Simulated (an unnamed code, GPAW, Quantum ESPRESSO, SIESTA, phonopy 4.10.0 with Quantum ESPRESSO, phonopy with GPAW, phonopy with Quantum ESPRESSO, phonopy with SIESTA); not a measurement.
## CsH (Pm-3m): phonons from several programs

Wanted: supercells of CsH (Pm-3m) of one size, with several sources of forces.

Method: DFT LDA, plane waves, GBRV ultrasoft pseudopotentials (first level), in Quantum ESPRESSO 7.5.

## (1) Starting point

It takes space group Pm-3m (No. 221, cubic). Conventional cell: a = 3.818 Å, b = 3.818 Å, c = 3.818 Å, α = 90.00°, β = 90.00°, γ = 90.00°. Nearest to Cs lie 8 H at 3.31 Å. Nearest to H lie 8 Cs at 3.31 Å. Farther neighbours are not listed.

## (2) A first look

A cheap run with smearing and empty bands tells whether the crystal has a gap, which sets the smearing width and the k meshes later on.

This step: DFT LDA, scalar-relativistic, plane waves, PAW; PAW set soft_1 (unnamed code).

File input.yaml:

```yaml
crystal:
  lattice:
    - [3.81840854, 0.0, 0.0]
    - [0.0, 3.81840854, 0.0]
    - [0.0, 0.0, 3.81840854]
  atoms:
    - { symbol: Cs, position: [0.0, 0.0, 0.0] }
    - { symbol: H, position: [0.5, 0.5, 0.5] }
kpoints:
  mp_grid: { grid: [6, 6, 6] }
hamiltonian:
  xc: lda
  pseudopotentials: { kind: paw, paw: { folder: soft_1 }, xc_functional: pbe }
scf:
  occupations: { method: gaussian, width: 0.1 }
output:
  forces: true
  stress: true
  eigenvalues: true
```

On the command line:

```sh
> dft run input.yaml --threads 4 --pin off --max-ram 9216MiB --backend cpu --events-out ev --progress --plain --runs-dir out
```

Numbers of over 12 decimals in the logs are rounded to 6 here.

What it wrote:

```text
Engine: dft, x86_64-unknown-linux-gnu
Pseudopotentials: kind: paw
Pseudopotential: Cs, paw, valence charge 9, recommended cutoff 420 eV (normal), soft_1/Cs.paw
Pseudopotential: H, paw, valence charge 1, recommended cutoff 420 eV (normal), soft_1/H.paw
Functional definition: SPW92
  exchange = slater_x
  correlation = pw_c
Crystal: 2 atoms, lattice volume = 55.673 Å³
Basis set: ecut = 420 eV, 1045 PW (Γ)
Bands: 9, of which v1, the nominal top of the filled ones, is band 5 counted from 1 (4 counted from 0)
Symmetry: 48 space group operations
Space group: Pm-3m (ITA 221), of the structure as read, at distance tolerance 3.8e-5 Å
k-points: 20 of 216
Non-local potential: Cs, projectors of the file, l = 0: 3, l = 1: 2, l = 2: 2, l = 3: 2
Non-local potential: H, projectors of the file, l = 0: 2, l = 1: 1
PAW form: soft (Blöchl's): semilocal exchange-correlation on the pseudo side does not see the compensation charge
[...]
E_core_change = 0.270560  (= ΣΔE_core)
  E_smearing   = -0.000000  (= −TS)
  E_closure    = 0.000000  (closes the sum)
  Σ components = -5521.016805   (vs F -5521.016805, Δ=0.00e0)
--- Forces (eV/Å), atoms counted from 1 ---
  atom   1  Cs     0.00000000    -0.00000000     0.00000000
  atom   2  H      0.00000000    -0.00000000     0.00000000
  max |Σ_I F_I| component: 7.23e-30 eV/Å
--- Stress (GPa, compression-positive) ---
       -1.941509       0.000000       0.000000
       -0.000000      -1.941509       0.000000
        0.000000       0.000000      -1.941509
  P = ⅓ Tr σ = -1.9415 GPa (-19.415 kbar)
--- Band table (eV; the first three rows and the last of 20) ---
  k-point 0: bands = ["-17.6718", "-3.6658", "-3.6658", "-3.6658", "2.1289", "7.3452", "7.3452", "11.2176", "13.6239"]
  k-point 1: bands = ["-17.6334", "-4.1273", "-3.6266", "-3.6266", "2.5508", "7.5081", "7.8014", "10.5898", "11.9366"]
  k-point 2: bands = ["-17.5545", "-4.8946", "-3.5463", "-3.5463", "3.4088", "7.2927", "7.8986", "10.6281", "10.6281"]
  k-point 19: bands = ["-17.2201", "-4.6697", "-4.6697", "-4.6697", "4.2420", "6.7281", "6.7281", "6.7281", "14.9961"]
[key lines of the parts left out:]
SCF converged after 6 iterations
Free energy (F): -5521.016805 eV
Fermi energy:    5.388549 eV
```

It took 1.4 s on 4 threads of Intel Xeon Platinum 8488C (Sapphire Rapids), shared host; peak memory 0.35 GiB.

Numbers from this step:

```yaml
pressure: -1.942 GPa
gap_on_the_k_mesh: 2.298 eV
volume_per_atom: 27.84 Å³
```

A gap of 2.3 eV opens on this mesh, so the crystal is taken as an insulator; the start stands at -1.9 GPa.

## (3) The level's own cell, Quantum ESPRESSO LDA

A level has its own equilibrium cell, which is sought here; levels that aren't relaxed below take the first one's cell. Plane waves with GBRV ultrasoft potentials: the basis doesn't move with the atoms and converges with the cutoff.

This step: DFT LDA, plane waves, GBRV ultrasoft pseudopotentials (Quantum ESPRESSO 7.5).

File relax.py:

```python
import os
import numpy as np
from ase.io import read, write
from ase.calculators.espresso import Espresso, EspressoProfile
from ase.constraints import FixSymmetry
from ase.optimize import BFGS
from ase.filters import FrechetCellFilter

def calculator(label):
    return Espresso(profile=EspressoProfile(command='mpirun -n 4 pw.x -nk 4', pseudo_dir=os.path.abspath('pseudo')), directory=label,
                    pseudopotentials={'Cs': 'Cs.upf', 'H': 'H.upf'}, kpts=(6, 6, 6),
                    input_data=dict(ecutwfc=54.0, ecutrho=324.0, occupations='smearing', smearing='gaussian', degauss=0.002, conv_thr=1e-10,
                                    mixing_beta=0.7, electron_maxstep=200, tprnfor=True, tstress=True))

atoms = read('POSCAR')
atoms.set_constraint(FixSymmetry(atoms, symprec=1e-3))
atoms.calc = calculator('relax')
opt = BFGS(FrechetCellFilter(atoms), trajectory='relax.traj')
if not opt.run(fmax=0.002, steps=80):
    raise RuntimeError('relaxation not converged')
print('cell', atoms.cell.cellpar().round(4), 'volume per atom', round(atoms.get_volume() / len(atoms), 4))
```

File POSCAR:

```
Cs H 
 1.0000000000000000
     3.8184085400000001    0.0000000000000000    0.0000000000000000
     0.0000000000000000    3.8184085400000001    0.0000000000000000
     0.0000000000000000    0.0000000000000000    3.8184085400000001
 Cs  H  
   1   1
Direct
  0.0000000000000000  0.0000000000000000  0.0000000000000000
  0.5000000000000000  0.5000000000000000  0.5000000000000000
```

On the command line:

```sh
> python relax.py
```

What it wrote:

```text
[clock times left out]
Step          Energy          fmax
BFGS:    0     -873.614628        0.349793
BFGS:    1     -873.619743        0.335791
BFGS:    2     -873.667016        0.105737
BFGS:    3     -873.670695        0.020887
BFGS:    4     -873.670795        0.000989
cell [ 3.6306  3.6306  3.6306 90.     90.     90.    ] volume per atom 23.928
```

Step by step:

| step | energy less that of the first step (eV) | volume (Å³) |
| --- | --- | --- |
| 1 | 0.0000 | 55.67 |
| 2 | -0.0051 | 55.26 |
| 3 | -0.0524 | 46.17 |
| 4 | -0.0561 | 48.20 |
| 5 | -0.0562 | 47.86 |

| conventional cell, symmetrised | before | after | change |
| --- | --- | --- | --- |
| a (Å) | 3.818 | 3.631 | -4.9 % |
| b (Å) | 3.818 | 3.631 | -4.9 % |
| c (Å) | 3.818 | 3.631 | -4.9 % |
| volume (Å³/atom) | 27.84 | 23.93 | -14.0 % |

The relaxed structure:

```cif
data_structure
_symmetry_space_group_name_H-M 'P 1'
_symmetry_Int_Tables_number 1
_cell_length_a 3.6306
_cell_length_b 3.6306
_cell_length_c 3.6306
_cell_angle_alpha 90.000
_cell_angle_beta 90.000
_cell_angle_gamma 90.000
_cell_volume 47.86
loop_
_atom_site_label
_atom_site_type_symbol
_atom_site_fract_x
_atom_site_fract_y
_atom_site_fract_z
_atom_site_occupancy
Cs1 Cs 0.00000 0.00000 0.00000 1
H2 H 0.50000 0.50000 0.50000 1
```

Numbers from this step:

| Item | Value |
| --- | --- |
| volume per atom | 23.93 Å³ |

The cutoff is raised for this step, since the stress converges more slowly than the forces and a low one would shrink the cell.

## (4) Displaced cells, Quantum ESPRESSO LDA (own cell)

Moving one atom of a 2×2×2 supercell by 0.03 Å and reading all forces gives a row of force constants; symmetry keeps the number of cells small.

File forces.py:

```python
import os
import numpy as np
from ase.io import read, write
from ase.calculators.espresso import Espresso, EspressoProfile
from glob import glob

def calculator(label):
    return Espresso(profile=EspressoProfile(command='mpirun -n 4 pw.x -nk 4', pseudo_dir=os.path.abspath('pseudo')), directory=label,
                    pseudopotentials={'Cs': 'Cs.upf', 'H': 'H.upf'}, kpts=(3, 3, 3),
                    input_data=dict(ecutwfc=40.0, ecutrho=240.0, occupations='smearing', smearing='gaussian', degauss=0.002, conv_thr=1e-10,
                                    mixing_beta=0.7, electron_maxstep=200, tprnfor=True, tstress=False))

forces = []
for name in sorted(glob('POSCAR-*')):
    atoms = read(name, format='vasp')
    atoms.calc = calculator(name.replace('POSCAR', 'disp'))
    forces.append(atoms.get_forces())
    print(name, 'energy', round(atoms.get_potential_energy(), 6), 'eV  largest force', round(float(abs(forces[-1]).max()), 5), 'eV/A', flush=True)
np.save('forces.npy', np.array(forces))
```

File POSCAR:

```
Cs H 
 1.0000000000000000
     3.6306052999999987    0.0000000000000000    0.0000000000000000
     0.0000000000000000    3.6306052999999987    0.0000000000000000
     0.0000000000000000    0.0000000000000000    3.6306052999999987
 Cs  H  
   1   1
Direct
  0.0000000000000000  0.0000000000000000  0.0000000000000000
  0.5000000000000000  0.5000000000000000  0.5000000000000000
```

File displace.py:

```python
import phonopy
from phonopy.interface.calculator import read_crystal_structure, write_supercells_with_displacements

cell, info = read_crystal_structure('POSCAR', interface_mode='vasp')
ph = phonopy.Phonopy(cell, supercell_matrix=[2, 2, 2], primitive_matrix='P')
ph.generate_displacements(distance=0.03)
write_supercells_with_displacements('vasp', ph.supercell, ph.supercells_with_displacements)
ph.save('phonopy_disp.yaml')
print(len(ph.supercells_with_displacements), 'displaced supercells of', len(ph.supercell), 'atoms')
```

On the command line:

```sh
> python displace.py
> python forces.py
```

What it wrote:

```text
POSCAR-001 energy -6989.36004 eV  largest force 0.06445 eV/A
POSCAR-002 energy -6989.36048 eV  largest force 0.03041 eV/A
```

The largest force components lie between 0.030 and 0.064 eV/Å. The forces are taken at 40 Ry, well under the cutoff of the relaxation, so they carry a larger basis error.

## (5) Force constants by phonopy, Quantum ESPRESSO LDA (own cell)

Forces over shifts give the constants, symmetry fills in the rest, and the drift of the forces is removed so that the acoustic modes vanish at Γ. Only wavevectors that fit the supercell are exact.

File phonons.py:

```python
import numpy as np
import phonopy

ph = phonopy.load('phonopy_disp.yaml', produce_fc=False, is_nac=False)
f = np.load('forces.npy')
ph.forces = f - f.mean(axis=1, keepdims=True)
ph.produce_force_constants()
ph.symmetrize_force_constants()
ph.run_mesh([2, 2, 2], is_gamma_center=True)
for q, w, x in zip(ph.mesh.qpoints, ph.mesh.weights, ph.mesh.frequencies):
    print('q', np.round(q, 4), 'weight', w, 'THz', np.round(x, 3))
ph.run_mesh([15, 15, 15], is_gamma_center=True)
ph.run_thermal_properties(temperatures=[100, 300], cutoff_frequency=0.05)
for t, F, S, C in zip(*ph.thermal_properties.thermal_properties):
    print(f'T {t:.0f} K  F {F:.3f} kJ/mol  S {S:.3f} J/K/mol  Cv {C:.3f} J/K/mol')
```

On the command line:

```sh
> python phonons.py
```

What it wrote:

```text
q [0. 0. 0.] weight 1 THz [-0.     0.     0.    12.578 12.578 12.578]
q [-0.5  0.   0. ] weight 3 THz [ 0.976  0.976  2.9   15.036 15.036 21.728]
q [-0.5 -0.5  0. ] weight 3 THz [ 0.87   2.597  2.597 12.207 14.827 14.827]
q [-0.5 -0.5 -0.5] weight 1 THz [ 2.405  2.405  2.405 17.228 17.228 17.228]
T 100 K  F 8.966 kJ/mol  S 30.556 J/K/mol  Cv 24.097 J/K/mol
T 300 K  F -0.895 kJ/mol  S 64.913 J/K/mol  Cv 39.962 J/K/mol
```

Worked out from the results:

```yaml
share_of_modes_beyond_3i_cm_minus1_on_the_dense_interpolated_mesh: 0
mean_frequency: 291.1 cm⁻¹
debye_temperature_second_moment: 692 K
logarithmic_mean_frequency: 173 cm⁻¹
lowest_frequency_on_the_path: 0 cm⁻¹
highest_optical_zone_centre_mode_no_lo_to_term: 419.6 cm⁻¹
lowest_optical_zone_centre_mode: 419.6 cm⁻¹
lowest_mode_on_the_q_mesh_acoustic_ones_at_the_zone_centre_apart: 29.03 cm⁻¹
zero_point_energy_per_atom: 54.14 meV
heat_capacity_at_300_k: 19.98 J/(mol atoms K)
vibrational_entropy_at_300_k: 32.47 J/(mol atoms K)
```

No LO-TO term; unit eigenvectors of the mass-weighted matrix. The modes at Γ (shares of kinetic energy by element, %):

| mode | frequency (cm⁻¹) | symmetry | Cs % | H % |
| --- | --- | --- | --- | --- |
| 1 | 0.0 | T1u | 99 | 1 |
| 2 | 0.0 | T1u | 99 | 1 |
| 3 | 0.0 | T1u | 99 | 1 |
| 4 | 419.6 | T1u | 1 | 99 |
| 5 | 419.6 | T1u | 1 | 99 |
| 6 | 419.6 | T1u | 1 | 99 |

Displacements in mode 5 (419.6 cm⁻¹), the largest set to 1:
```
Cs1  0.00  0.00 -0.01
H2   0.00  0.00  1.00
```

Frequencies (cm⁻¹) at each irreducible wavevector; negative means imaginary. Frequencies by wavevector:

| q (fractions) | star | mode 1 | mode 2 | mode 3 | mode 4 | mode 5 | mode 6 |
| --- | --- | --- | --- | --- | --- | --- | --- |
| 0 0 0 | 1 | 0 | 0 | 0 | 419.6 | 419.6 | 419.6 |
| -0.5 0 0 | 3 | 32.56 | 32.56 | 96.75 | 501.5 | 501.5 | 724.8 |
| -0.5 -0.5 0 | 3 | 29.03 | 86.62 | 86.62 | 407.2 | 494.6 | 494.6 |
| -0.5 -0.5 -0.5 | 1 | 80.21 | 80.21 | 80.21 | 574.7 | 574.7 | 574.7 |

Phonopy, no LO-TO term. The phonon branches at the labelled points (cm⁻¹):

| point | branch 1 | branch 2 | branch 3 | branch 4 | branch 5 | branch 6 |
| --- | --- | --- | --- | --- | --- | --- |
| Γ | 0 | 0 | 0 | 420 | 420 | 420 |
| halfway | 26 | 26 | 71 | 462 | 462 | 592 |
| X | 33 | 33 | 97 | 502 | 502 | 725 |
| halfway | 31 | 66 | 92 | 457 | 498 | 620 |
| M | 29 | 87 | 87 | 407 | 495 | 495 |
| halfway | 28 | 67 | 68 | 460 | 547 | 547 |
| Γ | 0 | 0 | 0 | 420 | 420 | 420 |
| halfway | 65 | 65 | 66 | 523 | 523 | 523 |
| R | 80 | 80 | 80 | 575 | 575 | 575 |
| halfway | 63 | 63 | 88 | 498 | 498 | 580 |
| X | 33 | 33 | 97 | 502 | 502 | 725 |
| jump to R | 80 | 80 | 80 | 575 | 575 | 575 |
| halfway | 60 | 84 | 84 | 498 | 536 | 536 |
| M | 29 | 87 | 87 | 407 | 495 | 495 |

The phonon branches as a text plot (rows in cm⁻¹):

```
    710 |      ****                                    ***
    680 |     *
    649 |          *                                  *
    619 |    *                                       *
    589 |   *       *                          *    *
    559 |            *      *               *** ****      ***
    528 |                 ** *         *****      *         ***
    498 |  *  ************    *       *            *******   * **
    468 |   **     *        ** *    **                        *
    438 |***        **    **  **** *
    408 |*            ****       **                            **
    378 |
    347 |
    317 |
    287 |
    257 |
    226 |
    196 |
    166 |
    136 |
    106 |      *****                                  ****
     76 |   ***     **********          **************    *******
     45 |  *  *******        ***    ****             *****   ****
     15 |*****       ****************
         Γ      X      M          Γ            R        X|R     M
```

Phonopy on the run's constants, 15x15x15 mesh, Gaussian sigma 5.5 cm-1. Table of phonon density of states by wavenumber; read off at these points; values in 1/cm⁻¹/cell:

| wavenumber (cm⁻¹) | Cs | H |
| --- | --- | --- |
| 0.0 | 1.9e-4 | 0 |
| 20.0 | 0.00855 | 2.2e-5 |
| 33.2 | 0.0396 | 4.0e-5 |
| 40.0 | 0.0381 | 3.0e-5 |
| 60.0 | 0.0356 | 2.0e-5 |
| 80.0 | 0.0598 | 1.0e-5 |
| 100.0 | 0.00626 | 0 |
| 120.0 | 0 | 0 |
| 140.0 | 0 | 0 |
| 160.0 | 0 | 0 |
| 180.0 | 0 | 0 |
| 200.0 | 0 | 0 |
| 220.0 | 0 | 0 |
| 240.0 | 0 | 0 |
| 260.0 | 0 | 0 |
| 280.0 | 0 | 0 |
| 300.0 | 0 | 0 |
| 320.0 | 0 | 0 |
| 340.0 | 0 | 0 |
| 360.0 | 0 | 0 |
| 380.0 | 0 | 0 |
| 400.0 | 0 | 7.6e-5 |
| 420.0 | 0 | 0.00226 |
| 440.0 | 1.0e-5 | 0.00669 |
| 460.0 | 2.0e-5 | 0.0141 |
| 480.0 | 2.0e-5 | 0.0216 |
| 500.0 | 1.0e-5 | 0.0318 |
| 520.0 | 1.0e-5 | 0.0211 |
| 540.0 | 1.0e-5 | 0.0173 |
| 560.0 | 0 | 0.0138 |
| 580.0 | 0 | 0.00522 |
| 600.0 | 0 | 0.00595 |
| 620.0 | 0 | 0.00207 |
| 640.0 | 0 | 0.00311 |
| 660.0 | 0 | 0.00206 |
| 680.0 | 0 | 0.00153 |
| 700.0 | 0 | 8.6e-4 |
| 720.0 | 0 | 4.1e-4 |
| 740.0 | 0 | 0 |

Harmonic thermodynamic functions per atom, summed by phonopy over a mesh off the zone centre; melting is ignored. Thermodynamic functions:

| T (K) | F_vib (meV/atom) | S (J/mol-atom/K) | C_V (J/mol-atom/K) |
| --- | --- | --- | --- |
| 0 | 54.14 | 0 | 0 |
| 50 | 52.59 | 7.769 | 9.515 |
| 100 | 46.46 | 15.29 | 12.05 |
| 200 | 25.27 | 25.02 | 16.64 |
| 300 | -4.66 | 32.47 | 19.98 |
| 400 | -41.54 | 38.49 | 21.8 |
| 500 | -84.09 | 43.48 | 22.81 |
| 600 | -131.4 | 47.69 | 23.41 |
| 700 | -182.8 | 51.33 | 23.79 |
| 800 | -237.6 | 54.52 | 24.05 |
| 900 | -295.6 | 57.37 | 24.23 |
| 1000 | -356.5 | 59.93 | 24.36 |

The lowest mode on the 2×2×2 mesh, acoustic ones at Γ apart, lies at 29 cm⁻¹.

## (6) The level's own cell, GPAW LDA

A level has its own equilibrium cell, which is sought here; levels that aren't relaxed below take the first one's cell. Plane waves don't move with the atoms and converge with the cutoff; the PAW setups add fixed atomic parts.

This step: DFT LDA, scalar-relativistic, plane waves, GPAW PAW setups (GPAW 26.7.0).

File relax.py:

```python
import os
import numpy as np
from ase.io import read, write
from gpaw import GPAW, PW, FermiDirac
from ase.constraints import FixSymmetry
from ase.optimize import BFGS
from ase.filters import FrechetCellFilter

def calculator(label):
    return GPAW(mode=PW(850), xc='LDA', kpts={'size': (6, 6, 6), 'gamma': True}, occupations=FermiDirac(0.01),
                convergence={'forces': 1e-4, 'density': 1e-7}, maxiter=200, txt=label + '.txt')

atoms = read('POSCAR')
atoms.set_constraint(FixSymmetry(atoms, symprec=1e-3))
atoms.calc = calculator('relax')
opt = BFGS(FrechetCellFilter(atoms), trajectory='relax.traj')
if not opt.run(fmax=0.002, steps=80):
    raise RuntimeError('relaxation not converged')
print('cell', atoms.cell.cellpar().round(4), 'volume per atom', round(atoms.get_volume() / len(atoms), 4))
```

POSCAR is that of step 4.

On the command line:

```sh
> mpirun -n 4 gpaw python relax.py
```

What it wrote:

```text
[clock times left out]
Step          Energy          fmax
BFGS:    0       -4.934903        0.040404
BFGS:    1       -4.934973        0.037832
BFGS:    2       -4.935521        0.000760
cell [ 3.6471  3.6471  3.6471 90.     90.     90.    ] volume per atom 24.2558
cell [ 3.6471  3.6471  3.6471 90.     90.     90.    ] volume per atom 24.2558
cell [ 3.6471  3.6471  3.6471 90.     90.     90.    ] volume per atom 24.2558
cell [ 3.6471  3.6471  3.6471 90.     90.     90.    ] volume per atom 24.2558
```

Relaxation path:

| step | energy less that of the first step (eV) | volume (Å³) |
| --- | --- | --- |
| 1 | 0.0000 | 47.86 |
| 2 | -0.0001 | 47.90 |
| 3 | -0.0006 | 48.51 |

| conventional cell, symmetrised | before | after | change |
| --- | --- | --- | --- |
| a (Å) | 3.631 | 3.647 | +0.5 % |
| b (Å) | 3.631 | 3.647 | +0.5 % |
| c (Å) | 3.631 | 3.647 | +0.5 % |
| volume (Å³/atom) | 23.93 | 24.26 | +1.4 % |

The relaxed structure:

```xyz
2
Lattice="3.6471 0.0000 0.0000 0.0000 3.6471 0.0000 0.0000 0.0000 3.6471" Properties=species:S:1:pos:R:3 pbc="T T T"
Cs    0.0000    0.0000    0.0000
H     1.8236    1.8236    1.8236
```

Worked out from the results:

```
volume per atom : 24.26 Å³
```

Its volume is 1.4 % above that of the first level. The cutoff is raised for this step, since the stress converges more slowly than the forces and a low one would shrink the cell.

## (7) Forces on displaced supercells, GPAW LDA (own cell)

File forces.py:

```python
import os
import numpy as np
from ase.io import read, write
from gpaw import GPAW, PW, FermiDirac
from glob import glob
from ase.parallel import parprint, world

def calculator(label):
    return GPAW(mode=PW(650), xc='LDA', kpts={'size': (3, 3, 3), 'gamma': True}, occupations=FermiDirac(0.01),
                convergence={'forces': 1e-4, 'density': 1e-7}, maxiter=200, txt=label + '.txt')

forces = []
for name in sorted(glob('POSCAR-*')):
    atoms = read(name, format='vasp')
    atoms.calc = calculator(name.replace('POSCAR', 'disp'))
    forces.append(atoms.get_forces())
    parprint(name, 'energy', round(atoms.get_potential_energy(), 6), 'eV  largest force', round(float(abs(forces[-1]).max()), 5), 'eV/A', flush=True)
if world.rank == 0:
    np.save('forces.npy', np.array(forces))
```

File POSCAR:

```
Cs H 
 1.0000000000000000
     3.6471062999999981    0.0000000000000000    0.0000000000000000
     0.0000000000000000    3.6471062999999981    0.0000000000000000
     0.0000000000000000    0.0000000000000000    3.6471062999999981
 Cs  H  
   1   1
Direct
  0.0000000000000000  0.0000000000000000  0.0000000000000000
  0.5000000000000000  0.5000000000000000  0.5000000000000000
```

displace.py is that of step 4.

On the command line:

```sh
> python displace.py
> mpirun -n 4 gpaw python forces.py
```

What it wrote:

```text
POSCAR-001 energy -39.45974 eV  largest force 0.06334 eV/A
POSCAR-002 energy -39.46024 eV  largest force 0.02994 eV/A
```

Numbers from this step:

- net force left over, by displaced cell: 0, 0 eV/Å

The largest force components lie between 0.030 and 0.063 eV/Å. The forces are taken at 650 eV, well under the cutoff of the relaxation, so they carry a larger basis error.

[end of part 1 of 3]

[Host names and launcher messages were left out of these logs when they were recorded.]

[Logs are printed without paths, hosts, clocks, repeated set-up lines and the standing remarks that a program may print on its own settings, such as how far it seeks lower states.]

[Hosts, paths, dates, database ids (printed as entryN), source tags and the programs' standing remarks are cut or masked in the printed files.]
